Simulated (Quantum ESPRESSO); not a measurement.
# The valence band of MgSe as photoemission sees it, part 7 of 18

Wanted: projected DOS of MgSe, weighted into photoemission and X-ray emission spectra, at several levels of theory.

Quantum ESPRESSO 7.5; DFT, PBEsol, plane waves, ultrasoft GBRV pseudopotentials, scalar-relativistic (the session's first sound run).

So far. Step 5 (The base run: bands): The path shows an indirect gap of 1.77 eV (valence top at Γ, conduction bottom at X). The least direct gap is 2.50 eV. Step 6 (With spin–orbit coupling: self-consistent run): The run ends at a pressure of 0.06 GPa.

The database entry behind the starting cell differs from later determinations by our own check (0.1 to 0.3 % short, probably kX units), so it need not match the best structure at ambient conditions.

### 8. Projected DOS and spectra

Level of this step: DFT, PBEsol, plane waves, norm-conserving PseudoDojo pseudopotentials, with spin-orbit coupling (Quantum ESPRESSO).

projwfc.x splits the states by atom and shell, which the spectra need, since each shell has its own cross section.

The input, projwfc.in:

```
&projwfc
  prefix = 'pes'
  outdir = './tmp'
  filpdos = 'pes'
  ngauss = 0
  degauss = 0.00588
  DeltaE = 0.05
  Emin = -26.97
  Emax = 21.03
/
```

Started as:

```bash
> OMP_NUM_THREADS=1 mpirun -n 4 projwfc.x -nk 4 -in projwfc.in > projwfc.out
```

What it wrote:

```text
[banner, memory and clock lines left out]
Program PROJWFC v.7.5 starts

          URL

     ./tmp/pes.save/

     IMPORTANT: XC functional enforced from input :
     Exchange-correlation= PBESOL
                           (   1   4  10   8   0   0   0)
     Any further DFT definition will be discarded
     Please, verify this is what you really want

     G-vector sticks info

     Gaussian broadening (read from input): ngauss,degauss=   0    0.005880

     Calling projwave ....

  Problem Sizes
  natomwfc =           28
  nbnd     =           42
  nkstot   =          104
  npwx     =         3708
  nkb      =           48

     Atomic states used for projection
     (read from pseudopotential files):

     state #   1: atom   1 (Se ), wfc  1 (l=2 j=2.5 m_j=-2.5)
     state #   2: atom   1 (Se ), wfc  1 (l=2 j=2.5 m_j=-1.5)
     state #   3: atom   1 (Se ), wfc  1 (l=2 j=2.5 m_j=-0.5)
     state #   4: atom   1 (Se ), wfc  1 (l=2 j=2.5 m_j= 0.5)
     state #   5: atom   1 (Se ), wfc  1 (l=2 j=2.5 m_j= 1.5)
     state #   6: atom   1 (Se ), wfc  1 (l=2 j=2.5 m_j= 2.5)
     state #   7: atom   1 (Se ), wfc  2 (l=2 j=1.5 m_j=-1.5)
     state #   8: atom   1 (Se ), wfc  2 (l=2 j=1.5 m_j=-0.5)
     state #   9: atom   1 (Se ), wfc  2 (l=2 j=1.5 m_j= 0.5)
     state #  10: atom   1 (Se ), wfc  2 (l=2 j=1.5 m_j= 1.5)
     state #  11: atom   1 (Se ), wfc  3 (l=0 j=0.5 m_j=-0.5)
     state #  12: atom   1 (Se ), wfc  3 (l=0 j=0.5 m_j= 0.5)
     state #  13: atom   1 (Se ), wfc  4 (l=1 j=1.5 m_j=-1.5)
     state #  14: atom   1 (Se ), wfc  4 (l=1 j=1.5 m_j=-0.5)
     state #  15: atom   1 (Se ), wfc  4 (l=1 j=1.5 m_j= 0.5)
     state #  16: atom   1 (Se ), wfc  4 (l=1 j=1.5 m_j= 1.5)
     state #  17: atom   1 (Se ), wfc  5 (l=1 j=0.5 m_j=-0.5)
     state #  18: atom   1 (Se ), wfc  5 (l=1 j=0.5 m_j= 0.5)
     state #  19: atom   2 (Mg ), wfc  1 (l=0 j=0.5 m_j=-0.5)
     state #  20: atom   2 (Mg ), wfc  1 (l=0 j=0.5 m_j= 0.5)
     state #  21: atom   2 (Mg ), wfc  2 (l=1 j=1.5 m_j=-1.5)
     state #  22: atom   2 (Mg ), wfc  2 (l=1 j=1.5 m_j=-0.5)
     state #  23: atom   2 (Mg ), wfc  2 (l=1 j=1.5 m_j= 0.5)
     state #  24: atom   2 (Mg ), wfc  2 (l=1 j=1.5 m_j= 1.5)
     state #  25: atom   2 (Mg ), wfc  3 (l=1 j=0.5 m_j=-0.5)
     state #  26: atom   2 (Mg ), wfc  3 (l=1 j=0.5 m_j= 0.5)
     state #  27: atom   2 (Mg ), wfc  4 (l=0 j=0.5 m_j=-0.5)
     state #  28: atom   2 (Mg ), wfc  4 (l=0 j=0.5 m_j= 0.5)

 k =   0.0000000000  0.0000000000  0.0000000000
==== e(   1) =   -67.02446 eV ====
     psi = 0.498*[#  19]+0.498*[#  20]+0.002*[#  27]+0.002*[#  28]
    |psi|^2 = 1.000
==== e(   2) =   -67.02446 eV ====
     psi = 0.498*[#  19]+0.498*[#  20]+0.002*[#  27]+0.002*[#  28]
    |psi|^2 = 1.000
==== e(   3) =   -38.84288 eV ====
     psi = 0.250*[#   7]+0.250*[#   8]+0.250*[#   9]+0.250*[#  10]
    |psi|^2 = 1.000
==== e(   4) =   -38.84288 eV ====
     psi = 0.250*[#   7]+0.250*[#   8]+0.250*[#   9]+0.250*[#  10]
    |psi|^2 = 1.000
==== e(   5) =   -38.84288 eV ====
     psi = 0.250*[#   7]+0.250*[#   8]+0.250*[#   9]+0.250*[#  10]
    |psi|^2 = 1.000
==== e(   6) =   -38.84288 eV ====
     psi = 0.250*[#   7]+0.250*[#   8]+0.250*[#   9]+0.250*[#  10]
    |psi|^2 = 1.000
==== e(   7) =   -37.95053 eV ====
     psi = 0.250*[#   3]+0.250*[#   4]+0.208*[#   1]+0.208*[#   6]+0.042*[#   2]
          +0.042*[#   5]
    |psi|^2 = 1.000
==== e(   8) =   -37.95053 eV ====
     psi = 0.250*[#   3]+0.250*[#   4]+0.208*[#   1]+0.208*[#   6]+0.042*[#   2]
          +0.042*[#   5]
    |psi|^2 = 1.000
==== e(   9) =   -37.95053 eV ====
     psi = 0.250*[#   3]+0.250*[#   4]+0.208*[#   1]+0.208*[#   6]+0.042*[#   2]
          +0.042*[#   5]
    |psi|^2 = 1.000
==== e(  10) =   -37.95053 eV ====
     psi = 0.250*[#   3]+0.250*[#   4]+0.208*[#   1]+0.208*[#   6]+0.042*[#   2]
          +0.042*[#   5]
    |psi|^2 = 1.000
==== e(  11) =   -37.94560 eV ====
     psi = 0.417*[#   2]+0.417*[#   5]+0.083*[#   1]+0.083*[#   6]
    |psi|^2 = 1.000
==== e(  12) =   -37.94560 eV ====
     psi = 0.417*[#   2]+0.417*[#   5]+0.083*[#   1]+0.083*[#   6]
    |psi|^2 = 1.000
==== e(  13) =   -34.15834 eV ====
     psi = 0.500*[#  25]+0.500*[#  26]
    |psi|^2 = 1.000
==== e(  14) =   -34.15834 eV ====
     psi = 0.500*[#  25]+0.500*[#  26]
    |psi|^2 = 1.000
==== e(  15) =   -33.87035 eV ====
     psi = 0.250*[#  21]+0.250*[#  22]+0.250*[#  23]+0.250*[#  24]
    |psi|^2 = 1.000
==== e(  16) =   -33.87035 eV ====
     psi = 0.250*[#  21]+0.250*[#  22]+0.250*[#  23]+0.250*[#  24]
    |psi|^2 = 1.000
[...]
psi = 0.250*[#  21]+0.250*[#  22]+0.250*[#  23]+0.250*[#  24]
[...]
psi = 0.250*[#  21]+0.250*[#  22]+0.250*[#  23]+0.250*[#  24]
[...]
psi = 0.295*[#  11]+0.295*[#  12]+0.203*[#  27]+0.203*[#  28]+0.001*[#  19]
          +0.001*[#  20]
[...]
psi = 0.295*[#  11]+0.295*[#  12]+0.203*[#  27]+0.203*[#  28]+0.001*[#  19]
          +0.001*[#  20]
[...]
psi = 0.493*[#  17]+0.493*[#  18]
[...]
psi = 0.493*[#  17]+0.493*[#  18]
[...]
psi = 0.246*[#  13]+0.246*[#  14]+0.246*[#  15]+0.246*[#  16]
[...]
psi = 0.246*[#  13]+0.246*[#  14]+0.246*[#  15]+0.246*[#  16]
[...]
psi = 0.246*[#  13]+0.246*[#  14]+0.246*[#  15]+0.246*[#  16]
[...]
psi = 0.246*[#  13]+0.246*[#  14]+0.246*[#  15]+0.246*[#  16]
[...]
psi = 0.006*[#  17]+0.006*[#  18]
[...]
psi = 0.006*[#  17]+0.006*[#  18]
[...]
k =   0.0505076272  0.0505076272 -0.0505076272
[...]
psi = 0.250*[#   3]+0.250*[#   4]+0.208*[#   1]+0.208*[#   6]+0.042*[#   2]
          +0.042*[#   5]
[...]
psi = 0.250*[#   3]+0.250*[#   4]+0.208*[#   1]+0.208*[#   6]+0.042*[#   2]
          +0.042*[#   5]
[...]
psi = 0.250*[#   3]+0.250*[#   4]+0.208*[#   1]+0.208*[#   6]+0.042*[#   2]
          +0.042*[#   5]
[...]
psi = 0.250*[#   3]+0.250*[#   4]+0.208*[#   1]+0.208*[#   6]+0.042*[#   2]
          +0.042*[#   5]
[...]
psi = 0.500*[#  25]+0.500*[#  26]
[...]
psi = 0.500*[#  25]+0.500*[#  26]
[...]
psi = 0.300*[#  11]+0.300*[#  12]+0.198*[#  27]+0.198*[#  28]+0.001*[#  19]
          +0.001*[#  20]
[...]
psi = 0.300*[#  11]+0.300*[#  12]+0.198*[#  27]+0.198*[#  28]+0.001*[#  19]
          +0.001*[#  20]
[...]
+0.001*[#  14]+0.001*[#  15]+0.001*[#  16]+0.001*[#  17]+0.001*[#  18]

[...]
+0.001*[#  19]+0.001*[#  20]
[...]
+0.001*[#  19]+0.001*[#  20]
[...]
+0.002*[#  16]+0.002*[#  17]+0.002*[#  18]
[...]
+0.002*[#  16]+0.002*[#  17]+0.002*[#  18]
[...]
k =   0.2020305089  0.2020305089 -0.2020305089
[...]
+0.002*[#  19]+0.002*[#  20]
[...]
+0.002*[#  19]+0.002*[#  20]
[...]
k =   0.2525381361  0.2525381361 -0.2525381361
[...]
+0.001*[#  14]+0.001*[#  15]+0.001*[#  16]
[...]
+0.001*[#  14]+0.001*[#  15]+0.001*[#  16]
[...]
+0.002*[#  19]+0.002*[#  20]
[...]
+0.002*[#  19]+0.002*[#  20]
[...]
k =   0.3030457634  0.3030457634 -0.3030457634
[...]
+0.001*[#  16]+0.001*[#  17]+0.001*[#  18]
[...]
+0.001*[#  16]+0.001*[#  17]+0.001*[#  18]
[...]
+0.002*[#  19]+0.002*[#  20]
[...]
+0.002*[#  19]+0.002*[#  20]
[...]
+0.001*[#  19]+0.001*[#  20]
[...]
+0.001*[#  19]+0.001*[#  20]
[...]
k =  -0.3535533906 -0.3535533906  0.3535533906
[...]
+0.001*[#  16]+0.001*[#  17]+0.001*[#  18]
[...]
+0.001*[#  16]+0.001*[#  17]+0.001*[#  18]
[...]
+0.014*[#  16]+0.014*[#  17]+0.014*[#  18]
[...]
+0.014*[#  16]+0.014*[#  17]+0.014*[#  18]
[...]
k =   0.1010152545 -0.0000000000  0.0000000000
[...]
k =   0.1515228817  0.0505076272 -0.0505076272
[...]
+0.001*[#  18]+0.001*[#  27]+0.001*[#  28]
[...]
+0.001*[#  18]+0.001*[#  27]+0.001*[#  28]
[...]
+0.002*[#  18]+0.002*[#  27]+0.002*[#  28]
[...]
+0.002*[#  18]+0.002*[#  27]+0.002*[#  28]
[...]
k =   0.2020305089  0.1010152545 -0.1010152545
[...]
+0.001*[#  19]+0.001*[#  20]
[...]
+0.001*[#  19]+0.001*[#  20]
[...]
k =   0.2525381361  0.1515228817 -0.1515228817
[...]
+0.002*[#  19]+0.002*[#  20]
[...]
+0.002*[#  19]+0.002*[#  20]
[...]
k =   0.3030457634  0.2020305089 -0.2020305089
[...]
+0.002*[#  19]+0.002*[#  20]
[...]
+0.002*[#  19]+0.002*[#  20]
[...]
k =   0.3535533906  0.2525381361 -0.2525381361
[...]
k =  -0.3030457634 -0.4040610178  0.4040610178
[...]
k =  -0.2525381361 -0.3535533906  0.3535533906
[...]
+0.001*[#  19]+0.001*[#  20]
[...]
+0.001*[#  19]+0.001*[#  20]
[...]
k =  -0.2020305089 -0.3030457634  0.3030457634
[...]
==== e(   7) =   -37.95070
[... cut ...]
 12]+0.072*[#  27]+0.072*[#  28]+0.003*[#  13]
[...]
+0.001*[#  19]+0.001*[#  20]
[...]
+0.001*[#  19]+0.001*[#  20]
[...]
k =  -0.2525381361 -0.4545686450  0.6565991540
[...]
+0.001*[#  19]+0.001*[#  20]
[...]
+0.001*[#  19]+0.001*[#  20]
[...]
k =  -0.2020305089 -0.4040610178  0.6060915267
[...]
+0.042*[#   5]
[...]
+0.042*[#   5]
[...]
+0.042*[#   5]
[...]
+0.042*[#   5]
[...]
psi = 0.499*[#  25]+0.499*[#  26]
[...]
psi = 0.250*[#  21]+0.250*[#  22]+0.250*[#  23]+0.250*[#  24]
[...]
psi = 0.250*[#  21]+0.250*[#  22]+0.250*[#  23]+0.250*[#  24]
[...]
+0.001*[#  14]+0.001*[#  15]+0.001*[#  16]+0.001*[#  17]+0.001*[#  18]

[...]
+0.001*[#  14]+0.001*[#  15]+0.001*[#  16]+0.001*[#  17]+0.001*[#  18]

[...]
+0.117*[#  16]+0.106*[#  27]+0.106*[#  28]+0.007*[#  11]+0.007*[#  12]

[...]
+0.117*[#  16]+0.106*[#  27]+0.106*[#  28]+0.007*[#  11]+0.007*[#  12]

[...]
+0.030*[#  16]+0.029*[#  17]+0.029*[#  18]+0.003*[#  11]+0.003*[#  12]
          +0.001*[#  19]+0.001*[#  20]
[...]
+0.030*[#  16]+0.029*[#  17]+0.029*[#  18]+0.003*[#  11]+0.003*[#  12]
          +0.001*[#  19]+0.001*[#  20]
[...]
+0.002*[#  18]+0.001*[#  11]+0.001*[#  12]
[...]
+0.002*[#  18]+0.001*[#  11]+0.001*[#  12]
[...]
+0.006*[#  14]+0.006*[#  15]+0.006*[#  16]
[...]
+0.006*[#  14]+0.006*[#  15]+0.006*[#  16]
[...]
+0.011*[#  16]+0.009*[#  17]+0.009*[#  18]+0.001*[#  11]+0.001*[#  12]

[...]
+0.011*[#  16]+0.009*[#  17]+0.009*[#  18]+0.001*[#  11]+0.001*[#  12]

[...]
psi = 0.018*[#  27]+0.018*[#  28]+0.004*[#  13]+0.004*[#  14]+0.004*[#  15]
          +0.004*[#  16]+0.004*[#  17]+0.004*[#  18]
[...]
psi = 0.018*[#  27]+0.018*[#  28]+0.004*[#  13]+0.004*[#  14]+0.004*[#  15]
          +0.004*[#  16]+0.004*[#  17]+0.004*[#  18]
[...]
psi = 0.011*[#  27]+0.011*[#  28]+0.002*[#  13]+0.002*[#  14]+0.002*[#  15]
          +0.002*[#  16]+0.002*[#  17]+0.002*[#  18]
[...]
psi = 0.011*[#  27]+0.011*[#  28]+0.002*[#  13]+0.002*[#  14]+0.002*[#  15]
          +0.002*[#  16]+0.002*[#  17]+0.002*[#  18]
[...]
psi = 0.001*[#  27]+0.001*[#  28]
[...]
psi = 0.001*[#  27]+0.001*[#  28]
[...]
psi = 0.005*[#  27]+0.005*[#  28]
[...]
psi = 0.005*[#  27]+0.005*[#  28]
[...]
k =  -0.1515228817 -0.3535533906  0.5555838995
[...]
psi = 0.497*[#  19]+0.497*[#  20]
[...]
psi = 0.497*[#  19]+0.497*[#  20]
[...]
psi = 0.250*[#   7]+0.250*[#   8]+0.250*[#   9]+0.250*[#  10]
[...]
psi = 0.250*[#   7]+0.250*[#   8]+0.250*[#   9]+0.250*[#  10]
[...]
psi = 0.250*[#   7]+0.250*[#   8]+0.250*[#   9]+0.250*[#  10]
[...]
psi = 0.250*[#   7]+0.250*[#   8]+0.250*[#   9]+0.250*[#  10]
    |psi|^2 = 1.000
==== e(   7) =   -37.95056 eV ====
     psi = 0.250*[#   3]+0.250*[#   4]+0.208*[#   1]+0.208*[#   6]+0.042*[#   2]
          +0.042*[#   5]
    |psi|^2 = 1.000
==== e(   8) =   -37.95056 eV ====
     psi = 0.250*[#   3]+0.250*[#   4]+0.208*[#   1]+0.208*[#   6]+0.042*[#   2]
          +0.042*[#   5]
    |psi|^2 = 1.000
==== e(   9) =   -37.95031 eV ====
     psi = 0.250*[#   3]+0.250*[#   4]+0.208*[#   1]+0.208*[#   6]+0.042*[#   2]
          +0.042*[#   5]
    |psi|^2 = 1.000
==== e(  10) =   -37.95031 eV ====
     psi = 0.250*[#   3]+0.250*[#   4]+0.208*[#   1]+0.208*[#   6]+0.042*[#   2]
          +0.042*[#   5]
    |psi|^2 = 1.000
==== e(  11) =   -37.94524 eV ====
     psi = 0.416*[#   2]+0.416*[#   5]+0.083*[#   1]+0.083*[#   6]
    |psi|^2 = 1.000
==== e(  12) =   -37.94524 eV ====
     psi = 0.416*[#   2]+0.416*[#   5]+0.083*[#   1]+0.083*[#   6]
    |psi|^2 = 1.000
==== e(  13) =   -34.15995 eV ====
     psi = 0.499*[#  25]+0.499*[#  26]
    |psi|^2 = 1.000
==== e(  14) =   -34.15995 eV ====
     psi = 0.499*[#  25]+0.499*[
```

Elapsed: 1.6 s, on 4 MPI ranks of Arm Neoverse V2, shared host; 6.1 s of CPU time.

Numbers from this step:

```yaml
gap_from_the_dos_mesh: 1.632 eV
share_of_occupied_states_in_no_projected_shell: 0.0202 of the occupied states in the window
```

The two runs compared:

| quantity | this run | base run | difference |
| --- | --- | --- | --- |
| gap from the DOS mesh (eV) | 1.632 | 1.767 | -0.135 |

The two runs differ clearly in the gap from the DOS mesh: 1.63 eV against 1.77 eV.

(Part 7 of 18 ends here.)

[Logs are printed without paths, hosts, clocks, repeated set-up lines and the standing remarks that a program may print on its own settings, such as how far it seeks lower states.]

[Hosts, paths, dates, database ids (printed as entryN), source tags and the programs' standing remarks are cut or masked in the printed files.]

[Maps of the electrostatic potential energy from the unnamed code leave out the sawtooth potential of an applied field or a dipole correction, so their vacuum need not be flat; work functions include it.]

[Peak lists hold at most the 14 tallest peaks of each spectrum; further lines can be left out.]
